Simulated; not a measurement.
## H_F in LiF (Fm-3m), charge +1

Aim: the structure, spin and electronic states of H_F in LiF (Fm-3m) with charge +1. The model is a cell of 54 host atoms with 1 F taken out and 1 H put in.

Method: plane-wave PAW DFT, PBEsol and r2SCAN; relaxation and single points of a defect supercell at fixed charge in a uniform background.

Most raw output is cut from this account.

**1. The structure**

The cell holds 54 atoms: 27 Li, 26 F and 1 H. Its edges and angles: a = 8.499 Å, b = 8.499 Å, c = 8.499 Å, α = 60.0°, β = 60.0°, γ = 60.0°. It derives from LiF (space group Fm-3m). Nearest the centre at fractional (0.500, 0.500, 0.500): H28 at 0.00 Å, Li47 at 2.00 Å, Li45 at 2.00 Å, Li51 at 2.00 Å, Li35 at 2.00 Å, Li33 at 2.00 Å, Li29 at 2.00 Å, F44 at 2.83 Å. The cell carries charge +1.

Coordinates:

```xyz
54
Lattice="0.0000 6.0099 6.0099 6.0099 0.0000 6.0099 6.0099 6.0099 0.0000" Properties=species:S:1:pos:R:3 pbc="T T T"
Li    0.0000    0.0000    0.0000
F     2.0033    2.0033    2.0033
Li    2.0033    2.0033    0.0000
F     4.0066    4.0066    2.0033
Li    4.0066    4.0066    0.0000
F     6.0099    6.0099    2.0033
Li    2.0033    0.0000    2.0033
F     4.0066    2.0033    4.0066
Li    4.0066    2.0033    2.0033
F     6.0099    4.0066    4.0066
Li    6.0099    4.0066    2.0033
F     8.0132    6.0099    4.0066
Li    4.0066    0.0000    4.0066
F     6.0099    2.0033    6.0099
Li    6.0099    2.0033    4.0066
F     8.0132    4.0066    6.0099
Li    8.0132    4.0066    4.0066
F    10.0165    6.0099    6.0099
Li    0.0000    2.0033    2.0033
F     2.0033    4.0066    4.0066
Li    2.0033    4.0066    2.0033
F     4.0066    6.0099    4.0066
Li    4.0066    6.0099    2.0033
F     6.0099    8.0132    4.0066
Li    2.0033    2.0033    4.0066
F     4.0066    4.0066    6.0099
Li    4.0066    4.0066    4.0066
H     6.0099    6.0099    6.0099
Li    6.0099    6.0099    4.0066
F     8.0132    8.0132    6.0099
Li    4.0066    2.0033    6.0099
F     6.0099    4.0066    8.0132
Li    6.0099    4.0066    6.0099
F     8.0132    6.0099    8.0132
Li    8.0132    6.0099    6.0099
F    10.0165    8.0132    8.0132
Li    0.0000    4.0066    4.0066
F     2.0033    6.0099    6.0099
Li    2.0033    6.0099    4.0066
F     4.0066    8.0132    6.0099
Li    4.0066    8.0132    4.0066
F     6.0099   10.0165    6.0099
Li    2.0033    4.0066    6.0099
F     4.0066    6.0099    8.0132
Li    4.0066    6.0099    6.0099
F     6.0099    8.0132    8.0132
Li    6.0099    8.0132    6.0099
F     8.0132   10.0165    8.0132
Li    4.0066    4.0066    8.0132
F     6.0099    6.0099   10.0165
Li    6.0099    6.0099    8.0132
F     8.0132    8.0132   10.0165
Li    8.0132    8.0132    8.0132
F    10.0165   10.0165   10.0165
```

Screening for the image-charge correction: ε∞ = 2.09, ε0 = 9.46, from a response run on this crystal (DFPT, PBEsol) at that run's own cell.

The cell's shortest repeat is 8.5 Å.

The total moment is held at 1 μB.

**2. Relaxation, PBEsol**

Each atom starts 0.05 Å or so off its site in a random direction: a symmetric start keeps its symmetry, and would miss off-centre moves and Jahn–Teller distortions. Forces are taken at one point at (¼, ¼, ¼). The cell holds 1 electron fewer than the neutral one, with a uniform background that keeps it neutral on the whole. The electron count is odd, so at least one spin is unpaired; this run locks the moment at 1 μB.

The input, qp1_M1.relax/input.yaml:

```yaml
crystal:
  lattice:
    - [0.0, 2.00329385, 2.00329385]
    - [2.00329385, 0.0, 2.00329385]
    - [2.00329385, 2.00329385, 0.0]
  atoms:
    - { symbol: Li, position: [0.0, 0.0, 0.0] }
    - { symbol: F, position: [0.5, 0.5, 0.5] }
  supercell: [3, 3, 3]
  defects: [{ substitution: { at: 27, symbol: H } }]
total_charge: 1
basis:
  ecutwfc: 420
  xc_grid: 2
hamiltonian:
  xc: pbesol
  pseudopotentials: { kind: paw, paw: { folder: soft_1 }, xc_functional: pbe }
kpoints:
  mp_grid: { grid: [1, 1, 1], shift: [0.25, 0.25, 0.25] }
magnetization:
  spin_polarized: true
  initial_magnetization: 1
  spin_locking: { lock_magnetization: hard }
scf:
  occupations: { method: fixed }
  max_iter: 100
output:
  forces: true
  charged_corrections: { epsilon: 2.09, static_epsilon: 9.46 }
relax:
  f_tol: 0.02
  max_steps: 80
  random_displacement: { amplitude: 0.05, seed: 3660 }
checkpoint:
  write: "../qp1_M1.relax.run"
  compress: false
  write_wavefunctions: true
  write_every: 100000
```

Started as:

```console
> dft run input.yaml --threads 4 --pin off --max-ram 7536MiB --backend cpu --events-out ev --progress --plain --runs-dir out
```

Elapsed: 32 s, on 4 threads of Arm Neoverse V1, shared host; peak memory 1.2 GiB; 2 min of CPU time.

Relaxation path:

| step | energy less that of the first step (eV) | largest force component (eV/Å) |
| --- | --- | --- |
| 1 | 0.0000 | 1.4622 |
| 2 | -0.9468 | 0.7253 |
| 3 | -1.2743 | 0.1160 |
| 4 | -1.2831 | 0.0058 |
| 5 | -1.2831 | 0.0058 |

The atoms that moved most (Å, from the sites as typed, ahead of the random displacement, the mean shift of all atoms taken out):

| atom | dx | dy | dz | length |
| --- | --- | --- | --- | --- |
| Li33 | 0.000 | -0.202 | -0.001 | 0.202 |
| Li47 | 0.000 | 0.202 | 0.000 | 0.202 |
| Li45 | -0.202 | -0.001 | 0.000 | 0.202 |
| Li35 | 0.202 | 0.000 | 0.001 | 0.202 |
| Li29 | 0.000 | 0.000 | -0.202 | 0.202 |
| Li51 | 0.001 | 0.001 | 0.201 | 0.201 |
| F46 | 0.000 | -0.038 | -0.038 | 0.054 |
| F26 | 0.038 | 0.037 | 0.000 | 0.053 |

The largest force component ends at 0.0058 eV/Å, within the tolerance of 0.02 eV/Å. The energy fell by 1.28 eV, counted from the randomly displaced start.

Neighbours of H28 at the end:

| atom | distance (Å) |
| --- | --- |
| Li29 | 2.203 |
| Li35 | 2.204 |
| Li33 | 2.204 |
| Li51 | 2.207 |
| Li45 | 2.207 |
| Li47 | 2.207 |
| F10 | 2.778 |
| F12 | 2.779 |
| F16 | 2.779 |
| F26 | 2.780 |
| F30 | 2.781 |
| F22 | 2.781 |
| F24 | 2.781 |
| F34 | 2.781 |
| F32 | 2.781 |
| F46 | 2.782 |

**3. Single point**

Defect states can disperse in a cell of this size, so the energy is taken again at a 2×2×2 shifted mesh, on the relaxed structure. This run also reports how far each state near the gap is spread, and the spin density at the nuclei.

The sampling is now a 2×2×2 shifted mesh.

The input, qp1_M1.point/input.yaml:

```yaml
crystal:
  checkpoint: "../qp1_M1.relax.run"
  host: checkpoint
total_charge: 1
basis:
  ecutwfc: 420
  xc_grid: 2
hamiltonian:
  xc: pbesol
  pseudopotentials: { kind: paw, paw: { folder: soft_1 }, xc_functional: pbe }
kpoints:
  mp_grid: { grid: [2, 2, 2], shift: [0.5, 0.5, 0.5] }
magnetization:
  spin_polarized: true
  initial_magnetization: 1
  spin_locking: { lock_magnetization: hard }
scf:
  occupations: { method: fermi_dirac, width: 0.01 }
  max_iter: 100
output:
  forces: true
  eigenvalues: true
  charged_corrections:
    epsilon: 2.09
    static_epsilon: 9.46
    defect_position: [0.5, 0.5, 0.5]
  eigenstates: { localisation: true }
  populations: true
  efg: {}
checkpoint:
  read: "../qp1_M1.relax.run"
  write: "../qp1_M1.point.run"
  compress: false
  write_wavefunctions: false
  write_every: 100000
```

Run time: 57 s. Hardware: 4 threads; peak memory 1.9 GiB; 3.5 min of CPU time.

Under PBEsol at a 2×2×2 shifted mesh the largest force component on this structure is 0.02 eV/Å.

From eigenstates.tsv, first k-point; energies on the run's zero. The participation number counts the atoms that a state is spread over, of 54; bands count from 0.

| spin | band | energy (eV) | occupation | participation | largest share on | share |
| --- | --- | --- | --- | --- | --- | --- |
| down | 125 | 0.754 | 1.00 | 19.8 | F36 | 0.09 |
| down | 126 | 0.754 | 1.00 | 19.9 | F4 | 0.08 |
| down | 127 | 0.765 | 1.00 | 24.9 | F54 | 0.06 |
| down | 128 | 0.766 | 1.00 | 24.9 | F26 | 0.06 |
| down | 129 | 0.853 | 1.00 | 25.3 | F36 | 0.06 |
| down | 130 | 0.853 | 1.00 | 25.2 | F48 | 0.06 |
| down | 131 | 3.608 | 0.00 | 2.1 | H28 | 0.68 |
| down | 132 | 10.360 | 0.00 | 52.1 | Li15 | 0.02 |
| down | 133 | 11.084 | 0.00 | 47.0 | H28 | 0.06 |
| down | 134 | 11.424 | 0.00 | 32.5 | H28 | 0.10 |
| down | 135 | 11.424 | 0.00 | 32.5 | H28 | 0.10 |
| up | 126 | 0.747 | 1.00 | 21.0 | F54 | 0.08 |
| up | 127 | 0.757 | 1.00 | 23.1 | F36 | 0.07 |
| up | 128 | 0.758 | 1.00 | 23.0 | F4 | 0.07 |
| up | 129 | 0.786 | 1.00 | 11.8 | H28 | 0.24 |
| up | 130 | 0.847 | 1.00 | 24.7 | F36 | 0.07 |
| up | 131 | 0.847 | 1.00 | 24.6 | F48 | 0.07 |
| up | 132 | 10.271 | 0.00 | 49.8 | H28 | 0.04 |
| up | 133 | 10.878 | 0.00 | 29.8 | H28 | 0.13 |
| up | 134 | 11.070 | 0.00 | 13.9 | H28 | 0.21 |
| up | 135 | 11.072 | 0.00 | 13.9 | H28 | 0.21 |
| up | 136 | 11.540 | 0.00 | 48.0 | H28 | 0.04 |

Under PBEsol at the first k-point of a 2×2×2 shifted mesh, the highest filled state is spin down, spread over 25 of 54 atoms, and the lowest empty one, 2.75 eV above it, is spin down, spread over 2 of 54 atoms.

Valence electrons by atom (Löwdin), nearest atoms first, with the excess over far atoms of the same element, which can also hold differences between inequivalent host sites (the log counts sites from 0):

| atom | distance from the centre (Å) | electrons | excess |
| --- | --- | --- | --- |
| H28 | 0.01 | 0.984 | - |
| Li45 | 2.20 | 2.222 | 0.005 |
| Li33 | 2.20 | 2.222 | 0.005 |
| Li51 | 2.20 | 2.222 | 0.005 |
| Li29 | 2.21 | 2.222 | 0.005 |
| Li47 | 2.21 | 2.222 | 0.005 |
| Li35 | 2.21 | 2.222 | 0.005 |
| F26 | 2.77 | 7.709 | -0.008 |

The largest moments in the atoms' spheres: H28 0.66, F10 0.01, F16 0.01, F12 0.01, F26 0.01, F30 0.01 μB.

Contact couplings A = (2/3) μ0 ge μB gN μN ρs / (2S h), for each element's most abundant magnetic isotope:

| atom | isotope | distance from the centre (Å) | contact spin density (e/Å³) | A (MHz) |
| --- | --- | --- | --- | --- |
| H28 | 1H | 0.01 | 1.98 | 1313.1 |
| F16 | 19F | 2.78 | 0.0314 | 19.6 |
| F10 | 19F | 2.78 | 0.0314 | 19.6 |
| F12 | 19F | 2.79 | 0.0314 | 19.6 |
| F24 | 19F | 2.78 | 0.0312 | 19.5 |
| F26 | 19F | 2.77 | 0.0312 | 19.5 |
| F32 | 19F | 2.78 | 0.0312 | 19.4 |
| F30 | 19F | 2.79 | 0.0312 | 19.4 |
| F22 | 19F | 2.78 | 0.0311 | 19.4 |
| F46 | 19F | 2.78 | 0.0311 | 19.4 |

**4. Single point, r2SCAN**

r2SCAN on the same structure is run to see how far the result rests on the functional, though not on the errors that semilocal functionals share; the sampling changes too, to one point at (¼, ¼, ¼), so differences hold both changes.

The sampling is now one point at (¼, ¼, ¼).

The input, qp1_M1.r2scan/input.yaml:

```yaml
crystal:
  checkpoint: "../qp1_M1.relax.run"
  host: checkpoint
total_charge: 1
basis:
  ecutwfc: 500
  xc_grid: 2
hamiltonian:
  xc: r2scan
  pseudopotentials: { kind: paw, paw: { folder: soft_1 } }
kpoints:
  mp_grid: { grid: [1, 1, 1], shift: [0.25, 0.25, 0.25] }
magnetization:
  spin_polarized: true
  initial_magnetization: 1
  spin_locking: { lock_magnetization: hard }
scf:
  occupations: { method: fermi_dirac, width: 0.01 }
  max_iter: 100
output:
  forces: true
  eigenvalues: true
  charged_corrections:
    epsilon: 2.09
    static_epsilon: 9.46
    defect_position: [0.5, 0.5, 0.5]
checkpoint:
  write: "../qp1_M1.r2scan.run"
  compress: false
  write_wavefunctions: false
  write_every: 100000
```

It took 33 s on 4 threads; peak memory 1.5 GiB; 2.2 min of CPU time.

Under r2SCAN at one point at (¼, ¼, ¼) the largest force component on this structure is 0.03 eV/Å. Filled and empty levels lie 3.37 eV apart, against 2.79 eV under PBEsol at the same k-points.

The largest moments in the atoms' spheres: H28 0.70, F10 0.01, F26 0.01, F30 0.01, F22 0.01, F46 0.01 μB.

From the caveats of place-levels on the PBEsol run of this state at a 2×2×2 shifted mesh, each cut to its opening words:

- charge +1 (1 μB): its alignment with the host at atomic sites is doubtful: the cell is too small to show whether the defect's potential has decayed: take a larger one

**5. Summary of results**

- charge: +1
- total moment: 1.00 μB, locked in the input
- energy gained in the first finished relaxation of this state as set up: 1.28 eV, from the randomly displaced start
- largest displacement from the ideal sites (PBEsol): 0.20 Å
- neighbours of H28 (PBEsol): Li 2.20, Li 2.20, Li 2.20, Li 2.21, Li 2.21, Li 2.21 Å
- correction by place-levels, image charge and alignment (PBEsol): 0.15 eV
- move of H28 off its site: 0.00 Å
- highest filled state at the first k-point: spin down, spread over 25 of 54 atoms
- lowest empty state at the first k-point: 2.75 eV above it, spin down, spread over 2 of 54 atoms
- largest moment in an atom's sphere: 0.66 μB on H28
- largest contact hyperfine coupling: 1313 MHz (1H, H28)
- largest moment in an atom's sphere: 0.70 μB on H28

At charge +1 the cell relaxes by 1.28 eV from its start (a figure that depends in part on that start) in its first finished relaxation; after the last one (PBEsol) atoms stand up to 0.20 Å from the ideal sites; at the first k-point the highest filled state is spread over 25 of 54 atoms and the lowest empty one lies 2.75 eV above it. place-levels (PBEsol) holds charge +1 at 1 μB, and puts (+1/0) at 1.90 eV above the valence top, with a gap of 9.06 eV. The energy fell by 1.283 eV from the randomly displaced start; against the sites as typed, Li33 ends farthest off, by 0.20 Å, once the mean shift is taken out. Against a neutral run at the same places, place-levels reads the difference in charge as narrow (0.53 Å where it is widest against the cell, wide from 1.20 Å); the carrier so read can be that of either run. What this leaves open: the images are only 8.5 Å apart; PBEsol makes the gap too small and tends to spread out bound carriers.

[Logs are printed without paths, hosts, clocks, repeated set-up lines and the standing remarks that a program may print on its own settings, such as how far it seeks lower states.]

[Hosts, paths, dates, database ids (printed as entryN), source tags and the programs' standing remarks are cut or masked in the printed files.]

[A defect's name tells the site on which it was built; relaxed atoms can leave that site.]

[For some hosts the program warned that the k-mesh of the response run may be too coarse for force constants and the static dielectric constant; such warnings are not shown here.]
